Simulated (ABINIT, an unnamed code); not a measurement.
# Do two plane-wave codes agree on BN (Qingsongite)?, part 2 of 2

Wanted: a cross-check of GW on BN (Qingsongite) between programs and kinds of potentials.

ABINIT 10.8.3.22 (patched build) and the unnamed code; LDA and many-body steps on it, plane waves. Known limits of the many-body steps: not at the basis limit; coarse k mesh.

So far. Step 3 (Screening, 6×6×6 mesh, 34 bands, screening to 141.5 eV): Local fields lower ε∞ by 7 %. On a Γ-centred mesh this coarse the value itself is usually too large, while a short band sum pulls it down. Step 4 (ABINIT, norm-conserving, Godby-Needs plasmon pole): The gap on the mesh goes from 4.42 eV to 6.10 eV, a correction of +1.68 eV.

### Step 6. ABINIT, norm-conserving, contour deformation

This step: G0W0 on LDA, plane waves, norm-conserving pseudopotentials.

Contents of run.abi:

```
acell 3*1.0 Angstrom
rprim 
  -0.000000000000 1.807500000000 1.807500000000
  1.807500000000 0.000000000000 1.807500000000
  1.807500000000 1.807500000000 -0.000000000000
ntypat 2
znucl 5 7
natom 2
typat 1 2
xred 
  0.000000000000 0.000000000000 0.000000000000
  0.250000000000 0.250000000000 0.250000000000
pp_dirpath "pseudos"
pseudos "B.upf, N.upf"
ecut 36
ngkpt 6 6 6
nshiftk 1
shiftk 0 0 0
kptopt 1
chksymbreak 0
istwfk *1
occopt 1
irdwfk 1
optdriver 4
nband 34
gwcalctyp 2
ecutsigx 36
symsigma 1
nkptgw 2
kptgw 
  0.0000000000 0.0000000000 0.0000000000
  0.5000000000 0.5000000000 0.0000000000
bdgw 
  2 7
  3 6
ecuteps 5.2
irdscr 1
indata_prefix "in"
outdata_prefix "out"
tmpdata_prefix "tmp"
```

Started as:

```
abinit run.abi > log
```

Numbers of over 12 decimals in the logs are rounded to 6 here.

What it wrote:

```text
.Version 10.8.3.22 of ABINIT. v10.8.2 released Aug 2026.

 Symmetries : space group F-4 3 m (#216); Bravais cF (face-center cubic)
[... echo of the input left out ...]
== DATASET  1 ==================================================================
-   mpi_nproc: 1, omp_nthreads: -1 (-1 if OMP is not activated)

--- !DatasetInfo
iteration_state: {dtset: 1, }
dimensions: {natom: 2, nkpt: 16, mband: 34, nsppol: 1, nspinor: 1, nspden: 1, mpw: 869, }
cutoff_energies: {ecut:  36.0, pawecutdg:  -1.0, }
electrons: {nelect:   8.00000000E+00, charge:   0.00000000E+00, occopt:   1.00000000E+00, tsmear:   1.00000000E-02, }

 SIGMA: Calculation of the GW corrections

 Based on a program developped by R.W. Godby, V. Olevano, G. Onida, and L. Reining.
 Incorporated in ABINIT by V. Olevano, G.-M. Rignanese, and M. Torrent.
.Using double precision arithmetic ; gwpc =  8

[... cell and pseudopotentials left out ...]
--------------------------------------------------------------------------------

 ==== K-mesh for the wavefunctions ====
 Number of points in the irreducible wedge :    16
[... list of points left out ...]
 Together with 24 symmetry operations and time-reversal symmetry
 yields   216 points in the full Brillouin Zone.

 ==== Q-mesh for screening function ====
 Number of points in the irreducible wedge :    16
[... list of points left out ...]
 Together with 24 symmetry operations and time-reversal symmetry
 yields   216 points in the full Brillouin Zone.

 vcoul_init : cutoff-mode = AUXILIARY_FUNCTION
 q-points for optical limit:   1
     1)      0.000010    0.000020    0.000030
 setmesh: FFT mesh size selected  =    25x   25x   25
          total number of points  =        15625

 Number of electrons calculated from density =    8.0000; Expected =    8.0000
[...]
number of omega for Sigma on real axis              0
 max omega for Sigma on real axis  [eV]           0.00
 zcut for avoiding poles [eV]                     0.10

 EPSILON^-1 parameters (SCR file):
 dimension of the eps^-1 matrix on file             59
 dimension of the eps^-1 matrix used                59
 number of plane-waves for wavefunctions           869
 number of bands                                    34
 number of q-points in IBZ                          16
 number of frequencies                              24
 number of real frequencies                         16
 number of imag frequencies                          8

 matrix elements of self-energy operator (all in [eV])

 Perturbative Calculation

--- !SelfEnergy_ee
iteration_state: {dtset: 1, }
kpoint     : [   0.000,    0.000,    0.000, ]
spin       : 1
KS_gap     :    8.748
QP_gap     :   10.926
Delta_QP_KS:    2.179
data: !SigmaeeData |
     Band     E0 <VxcDFT>   SigX SigC(E0)      Z dSigC/dE  Sig(E)    E-E0       E
        2   8.006 -18.334 -22.055   2.844   0.825  -0.212 -19.057  -0.723   7.283
        2   0.000   0.000   0.000   0.000   0.000   0.000   0.000   0.000   0.000
        3   8.006 -18.334 -22.055   2.844   0.825  -0.212 -19.057  -0.723   7.283
[...]
--- !SelfEnergy_ee
iteration_state: {dtset: 1, }
kpoint     : [   0.500,    0.500,    0.000, ]
spin       : 1
KS_gap     :    9.351
QP_gap     :   11.492
Delta_QP_KS:    2.142
data: !SigmaeeData |
     Band     E0 <VxcDFT>   SigX SigC(E0)      Z dSigC/dE  Sig(E)    E-E0       E
[...]
6  17.261 -12.887  -6.730  -4.843   0.846  -0.182 -11.776   1.111  18.372
        6   0.000   0.000   0.000  -0.001   0.000   0.000  -0.001  -0.001  -0.001

== END DATASET(S) ==============================================================
================================================================================

 -outvars: echo values of variables after computation  --------
           etotal      0.0000000000E+00
            nband          34
             nkpt          16
          spgroup         216
 [... the other variables as echoed above ...]

 Calculation completed.
```

Numbers from this step:

```
G0W0 gap on the points computed              : 6.153 eV
starting gap on the mesh                     : 4.420 eV
k of the valence top                         : 0, 0, 0
k of the conduction bottom                   : 0.5, 0.5, 0
Z at the valence top                         : 0.825
Z at the conduction bottom                   : 0.852
least direct G0W0 gap on the computed points : 10.93 eV
```

Against G0W0 in ABINIT (6×6×6 mesh, 34 bands, screening to 141.5 eV, Godby-Needs plasmon pole), the gap moves by +0.057 eV.

### Step 7. The unnamed code, norm-conserving, Godby-Needs plasmon pole

This step: unnamed code; G0W0 on LDA, plane waves, norm-conserving pseudopotentials.

G0W0 replaces the xc potential by the self-energy, built once from these orbitals. Only a window of levels is corrected, while the sums run over the empty bands that the input names.

Contents of input.yaml:

```yaml
crystal:
  lattice:
    - [0.0, 1.8075, 1.8075]
    - [1.8075, 0.0, 1.8075]
    - [1.8075, 1.8075, 0.0]
  atoms:
    - { symbol: B, position: [0.0, 0.0, 0.0] }
    - { symbol: "N", position: [0.25, 0.25, 0.25] }
kpoints:
  mp_grid: { grid: [6, 6, 6] }
hamiltonian:
  xc: lda
  pseudopotentials: { kind: nc, accuracy: standard }
scf:
  occupations: { method: fixed }
gw:
  n_empty_bands: 30
  ecut_chi: 141.5
  qp_bands: [v2, c2]
  qp_kpoints: [[0.0, 0.0, 0.0], [0.5, 0.5, 0.0]]
  screening: { model: godby_needs }
  pair_densities: pseudo
  plasmon_pole_fit_frequency: 30.5612
basis:
  ecutwfc: 979.61
```

Started as:

```
dft run input.yaml --threads 1 --pin off --max-ram 1382MiB --backend cpu --events-out ev --progress --plain --runs-dir out
```

What it wrote:

```text
Warning: basis.ecutwfc = 979.61 eV is below the records' recommended 1142.878222 eV, and the density's cutoff is lower with it unless basis.ecutrho_ratio is high enough to keep the records' density cutoff: compare with a run at a higher cutoff
Engine: dft, aarch64-unknown-linux-gnu
Pseudopotentials: kind: nc
Pseudopotential: B, nc, valence charge 3, recommended cutoff 1034.032677 eV (normal), B.nc.paw (PseudoDojo's, or run here from an input of PseudoDojo's; its table is named by hamiltonian.pseudopotentials.accuracy)
Pseudopotential: N, nc, valence charge 5, recommended cutoff 1142.878222 eV (normal), N.nc.paw (PseudoDojo's, or run here from an input of PseudoDojo's; its table is named by hamiltonian.pseudopotentials.accuracy)
Functional definition: SPW92
  exchange = slater_x
  correlation = pw_c
Crystal: 2 atoms, lattice volume = 11.810 Å³
Basis set: ecut = 979.61 eV, 869 PW (Γ)
Bands: 8, of which v1, the nominal top of the filled ones, is band 4 counted from 1 (3 counted from 0)
Symmetry: 24 space group operations
Space group: F-43m (ITA 216), of the structure as read, at distance tolerance 2.3e-5 Å
k-points: 16 of 216 (time reversal used)
Non-local potential: B, projectors of the file, l = 0: 2, l = 1: 2
Non-local potential: N, projectors of the file, l = 0: 2, l = 1: 2
Initial density: superposition of atomic densities (chi_scale 0.1, normalization cell, long waves kept (reshape's long-wave potential 0.00 eV rms))
Initial wavefunctions: pseudopotential atomic-orbital guess
Functional: x = slater, c = lda
SCF iter   1: F=—  HF=-366.112104 eV  |F-HF|=—  |Δ(HF+E_count)|=         —  Δρ=1.51e-1  dr2=2.17e0  ethr=3.10e-3  ⟨swp⟩=5.1  Hψ=823  notcnv=0  defer=26
preconditioner: auto → none  [insulator: Δε(μ)=5.893 eV  Ē_g=20.280 eV  n_scr=0 (ndim 8)  ℏωp=30.6 eV  f_vac=0.000  ε∞_Penn≈3.3]
SCF iter   2: F=—  HF=-365.403857 eV  |F-HF|=—  |Δ(HF+E_count)|=   7.08e-1  Δρ=6.16e-2  dr2=2.57e-1  ethr=3.10e-3  ⟨swp⟩=2.2  Hψ=365  notcnv=0  defer=22
SCF iter   3: F=—  HF=-365.327565 eV  |F-HF|=—  |Δ(HF+E_count)|=   7.63e-2  Δρ=2.13e-2  dr2=3.42e-2  ethr=3.10e-3  ⟨swp⟩=3.3  Hψ=227  notcnv=0  defer=25
SCF iter   4: F=—  HF=-365.316841 eV  |F-HF|=—  |Δ(HF+E_count)|=   1.07e-2  Δρ=2.75e-3  dr2=3.11e-4  ethr=4.27e-4  ⟨swp⟩=3.7  Hψ=244  notcnv=0  defer=27
SCF iter   5: F=—  HF=-365.316794 eV  |F-HF|=—  |Δ(HF+E_count)|=   4.71e-5  Δρ=1.73e-4  dr2=1.28e-6  ethr=3.88e-6  ⟨swp⟩=2.0  Hψ=161  notcnv=0  defer=27
SCF iter   6: F=-365.316794 eV  HF=-365.316794 eV  |F-HF|=2.13e-9  |Δ(HF+E_count)|=   4.34e-7  Δρ=2.74e-5  dr2=1.45e-8  ethr=1.25e-9  ⟨swp⟩=5.1  Hψ=606  notcnv=0
SCF 1 converged in 6 iterations: F = -365.316794 eV  dr2 = 1.45e-8
NSCF: frozen V_eff on 16 k-points
G₀W₀ screening: q 1/16
[... further progress lines ...]
NSCF: frozen V_eff on 1 k-points
NSCF: frozen V_eff on 1 k-points
SCF converged after 6 iterations
Free energy (F): -365.316794 eV
Harris-Foulkes:  -365.316794 eV  (|F-HF|=2.13e-9)
Internal energy: -365.316794 eV  (E = F + TS)
E sigma→0 (E₀):  -365.316794 eV
Fermi energy:    10.911215 eV
--- Per-component energies (eV) ---
  E_band       = 24.739277
  E_kinetic    = 257.056755
  E_local      = -162.060875  (includes V_loc(G=0)·N_el)
  E_nonlocal   = -31.795977
  E_hartree    = 48.254177
  E_xc         = -118.386225
  E_vxc        = -134.969188  (∫ρ·V_xc dr)
  E_ewald      = -358.384650
  E_smearing   = -0.000000  (= −TS)
  E_closure    = -0.000000  (closes the sum)
  Σ components = -365.316794   (vs F -365.316794, Δ=0.00e0)
--- Band table (eV; the first three rows and the last of 16) ---
  k-point 0: bands = ["-9.1505", "10.9112", "10.9112", "10.9112", "19.6565", "19.6565", "19.6565", "21.3517"]
  k-point 1: bands = ["-8.4774", "7.9239", "10.2870", "10.2870", "20.2434", "20.5641", "20.5641", "23.1365"]
  k-point 2: bands = ["-6.5957", "3.0685", "9.3406", "9.3406", "20.8990", "21.4889", "21.4889", "25.2653"]
  k-point 15: bands = ["-3.2374", "2.7567", "4.6976", "4.7122", "18.6124", "22.9092", "25.8812", "27.5572"]
--- G₀W₀: ω_p = 30.5612 eV, 216 q-points, 30 empty bands' worth ---
  eigenvalues of the whole cell's RPA ε∞ on this k-mesh (on a slab, of 1 + 4πα/V) = 4.4442, 4.4442, 4.4442; static W/v taken at q = 0 is 0.225011
  GN-PPA: 92714/439299 pairs with Re ω̃² < 0 across q-mesh
  bands read: the sum over 34 bands ends inside a degenerate multiplet in 1 slot, whose members it reads at an even weight; the widest, k=0: bands 34 to 35 (counted from 1) at 1/2 each
    ik  band        ε_KS         Σx   Σc(E_QP)       V_xc       Z   E_QP_lin       E_QP  E_QP is
     0     3     10.9112   -22.0977     3.0649   -18.3330  0.8285    10.2098    10.2114  root
     0     4     10.9112   -22.0977     3.0649   -18.3330  0.8285    10.2098    10.2114  root
     0     5     19.6565    -7.1417    -5.2636   -13.8407  0.8416    21.0994    21.0918  root
     0     6     19.6565    -7.1417    -5.2636   -13.8407  0.8416    21.0994    21.0918  root
    12     3      5.9795   -21.6658     4.1086   -16.4154  0.8172     4.8320     4.8378  root
    12     4      5.9795   -21.6658     4.1086   -16.4154  0.8172     4.8320     4.8378  root
    12     5     15.3289    -7.4242    -4.4569   -12.8665  0.8538    16.3172    16.3143  root
    12     6     20.1636    -6.7308    -5.0615   -12.8871  0.8500    21.2627    21.2584  root
```

It took 5.1 s on 1 thread; peak memory 0.24 GiB.

Numbers from this step:

* G0W0 gap on the points computed: 6.103 eV
* starting gap on the mesh: 4.418 eV
* Z at the valence top: 0.8285
* Z at the conduction bottom: 0.8538
* k of the valence top: 0, 0, 0
* k of the conduction bottom: 0, -0.5, -0.5
* gap by the linearised equation: 6.107 eV

Against G0W0 in ABINIT (6×6×6 mesh, 34 bands, screening to 141.5 eV, Godby-Needs plasmon pole), the gap moves by +0.007 eV.

### Step 8. The unnamed code, PAW, contour deformation

This step: G0W0 on LDA, plane waves, PAW.

input.yaml, the sections that differ from step 7:

```yaml
hamiltonian:
  xc: lda
gw:
  n_empty_bands: 30
  ecut_chi: 141.5
  qp_bands: [v2, c2]
  qp_kpoints: [[0.0, 0.0, 0.0], [0.5, 0.5, 0.0]]
  screening: { model: contour_deformation }
# crystal, kpoints, scf: as in step 7
# basis: removed
```

What it wrote:

```text
[...]
Crystal: 2 atoms, lattice volume = 11.810 Å³
Basis set: ecut = 420 eV, 259 PW (Γ)
Bands: 8, of which v1, the nominal top of the filled ones, is band 4 counted from 1 (3 counted from 0)
Symmetry: 24 space group operations
[...]
k-points: 16 of 216 (time reversal used)
[...]
SCF iter   1: F=—  HF=-526.454258 eV  |F-HF|=—  |Δ(HF+E_count)|=         —  Δρ=7.15e-3  dr2=4.33e-3  ethr=1.77e-3  ⟨swp⟩=3.8  Hψ=732  notcnv=0  defer=21
[...]
SCF iter   6: F=-526.452937 eV  HF=-526.452937 eV  |F-HF|=1.17e-10  |Δ(HF+E_count)|=   2.78e-8  Δρ=3.87e-6  dr2=6.86e-10  ethr=1.25e-9  ⟨swp⟩=3.9  Hψ=477  notcnv=0
SCF 1 converged in 6 iterations: F = -526.452937 eV  dr2 = 6.86e-10
[...]
NSCF: frozen V_eff on 16 k-points
G₀W₀ screening: q 1/16
[... further progress lines ...]
[...]
SCF converged after 6 iterations
Free energy (F): -526.452937 eV
[...]
Internal energy: -526.452937 eV  (E = F + TS)
E sigma→0 (E₀):  -526.452937 eV
Fermi energy:    10.925370 eV
[...]
--- Band table (eV; the first three rows and the last of 16) ---
[...]
--- G₀W₀: contour deformation, 6 samples at zero and on the imaginary axis and 1 off it, 216 q-points, 30 empty bands' worth ---
[...]
0     3     10.9254   -22.8704     2.9286   -19.4751  0.8255    10.4578    10.4586  root
     0     4     10.9254   -22.8704     2.9286   -19.4751  0.8255    10.4578    10.4586  root
     0     5     19.6201    -7.9606    -5.3566   -15.0835  0.8381    21.4018    21.3864  root
     0     6     19.6201    -7.9606    -5.3566   -15.0835  0.8381    21.4018    21.3864  root
    12     3      6.0007   -22.2412     4.0135   -17.3043  0.8088     5.0720     5.0774  root
    12     4      6.0007   -22.2412     4.0135   -17.3043  0.8088     5.0720     5.0774  root
    12     5     15.2839    -8.0797    -4.4855   -13.6789  0.8522    16.4022    16.3976  root
    12     6     20.0927    -7.8732    -5.0589   -14.1689  0.8476    21.3366    21.3295  root
```

Elapsed: 2.9 s, on 1 thread; peak memory 0.24 GiB.

Numbers from this step:

```
G0W0 gap on the points computed : 5.939 eV
starting gap on the mesh        : 4.358 eV
Z at the valence top            : 0.8255
Z at the conduction bottom      : 0.8522
k of the valence top            : 0, 0, 0
k of the conduction bottom      : 0, -0.5, -0.5
gap by the linearised equation  : 5.944 eV
```

Against G0W0 in ABINIT (6×6×6 mesh, 34 bands, screening to 141.5 eV, contour deformation), the gap moves by −0.214 eV.

### Step 9. The unnamed code, norm-conserving, contour deformation

This step: G0W0 on LDA, plane waves, norm-conserving pseudopotentials.

Edit input.yaml of step 8 so:

```diff
@@ -12,2 +12,3 @@
   xc: lda
+  pseudopotentials: { kind: nc, accuracy: standard }
 scf:
@@ -20 +21,4 @@
   screening: { model: contour_deformation }
+  pair_densities: pseudo
+basis:
+  ecutwfc: 979.61
```

What it wrote:

```text
[...]
Crystal: 2 atoms, lattice volume = 11.810 Å³
Basis set: ecut = 979.61 eV, 869 PW (Γ)
Bands: 8, of which v1, the nominal top of the filled ones, is band 4 counted from 1 (3 counted from 0)
Symmetry: 24 space group operations
[...]
k-points: 16 of 216 (time reversal used)
[...]
0     5     19.6565    -7.1417    -5.2866   -13.8407  0.8378    21.0785    21.0688  root
     0     6     19.6565    -7.1417    -5.2866   -13.8407  0.8378    21.0785    21.0688  root
    12     3      5.9795   -21.6658     4.0954   -16.4154  0.8089     4.8161     4.8246  root
    12     4      5.9795   -21.6658     4.0954   -16.4154  0.8089     4.8161     4.8246  root
    12     5     15.3289    -7.4242    -4.4661   -12.8665  0.8518    16.3086    16.3051  root
    12     6     20.1636    -6.7308    -5.0781   -12.8871  0.8464    21.2472    21.2418  root
[key lines of the parts left out:]
SCF converged after 6 iterations
Free energy (F): -365.316794 eV
Fermi energy:    10.911215 eV
```

It took 5.7 s on 1 thread; peak memory 0.23 GiB.

Numbers from this step:

| Property | Result |
| --- | --- |
| G0W0 gap on the points computed | 6.133 eV |
| starting gap on the mesh | 4.418 eV |
| k of the valence top | 0, 0, 0 |
| k of the conduction bottom | 0, -0.5, -0.5 |
| gap by the linearised equation | 6.138 eV |

Against G0W0 in ABINIT (6×6×6 mesh, 34 bands, screening to 141.5 eV, contour deformation), the gap moves by −0.020 eV.

### Step 10. The runs together

Times are wall times on the hardware named with each run, good to a factor of about two.

```tsv
run	mesh	bands	screening cutoff (eV)	DFT gap (eV)	gap on the mesh (eV)	direct (eV)	ε∞ used	time
ABINIT, norm-conserving, Godby-Needs plasmon pole	6×6×6	34	141.5	4.420	6.096	10.880	4.44	-
ABINIT, norm-conserving, contour deformation	6×6×6	34	141.5	4.420	6.153	10.926	4.45	-
unnamed code, norm-conserving, Godby-Needs plasmon pole	6×6×6	34	141.5	4.418	6.103	-	4.44	5.1 s
unnamed code, PAW, contour deformation	6×6×6	34	141.5	4.358	5.939	-	4.51	2.9 s
unnamed code, norm-conserving, contour deformation	6×6×6	34	141.5	4.418	6.133	-	4.44	5.7 s
```

### Step 11. Outcome

```yaml
abinit_norm_conserving_godby_needs_plasmon_pole: 6.096 eV
abinit_norm_conserving_contour_deformation: 6.153 eV
dft_norm_conserving_godby_needs_plasmon_pole: 6.103 eV
dft_paw_contour_deformation: 5.939 eV
dft_norm_conserving_contour_deformation: 6.133 eV
known_limits: not at the basis limit; coarse k mesh
```

In words: unnamed code, norm-conserving, Godby-Needs plasmon pole lies +0.007 eV from ABINIT, norm-conserving, Godby-Needs plasmon pole; the starts differ by −0.002 eV and the shifts by +0.009 eV. The unnamed code solves the quasiparticle equation for its root while ABINIT linearises it; linearised, the unnamed code gives 6.107 eV, +0.011 eV from ABINIT. The unnamed code, PAW, contour deformation lies −0.214 eV from ABINIT, norm-conserving, contour deformation; the starts differ by −0.061 eV and the shifts by −0.153 eV. The unnamed code solves the quasiparticle equation for its root while ABINIT linearises it; linearised, the unnamed code gives 5.944 eV, −0.209 eV from ABINIT. The unnamed code, norm-conserving, contour deformation lies −0.020 eV from ABINIT, norm-conserving, contour deformation; the starts differ by −0.002 eV and the shifts by −0.018 eV. The unnamed code solves the quasiparticle equation for its root while ABINIT linearises it; linearised, the unnamed code gives 6.138 eV, −0.015 eV from ABINIT. Rows with PAW differ in potentials and in the treatment of core-valence exchange; only pairs with norm-conserving files and the same frequency model test the programs themselves. The unnamed code builds its density on the GW mesh itself and its time holds the whole chain; ABINIT read a density from a denser mesh. Bands and cutoff are finite, so the gap is not at the basis limit. The miss can reach some tenths of an eV and take either sign; the mesh is an error of its own. In the G0W0 runs levels were corrected at 2 k points alone, so a gap called «on the mesh» is the least over those, and an edge elsewhere would be missed. The 6×6×6 mesh is coarse for this cell (its supercell is 15 Å along the shortest edge). The RPA ε∞ on it, from the LDA start, is 4.44; such meshes misread the long-range screening, most where the gap is narrow.

[Paths, hosts, dates, memory and timing lines, banners, echoed tables and standing remarks are left out of the program output.]

[Logs are printed without paths, hosts, clocks, repeated set-up lines and the standing remarks that a program may print on its own settings, such as how far it seeks lower states.]

[Runs of the session that timed out or met a known fault of the program may be left out.]

[Hosts, paths, dates, database ids (printed as entryN), source tags and the programs' standing remarks are cut or masked in the printed files.]

[G0W0 gaps are taken among the corrected bands and points alone; a level outside them can change the order at an edge.]

[Where the unnamed code stands beside ABINIT at settings called matched, ABINIT's density can come from a denser mesh and the files from another edition; pairs whose starting gaps differed by over 0.03 eV were left out, so agreement reads better than it is.]
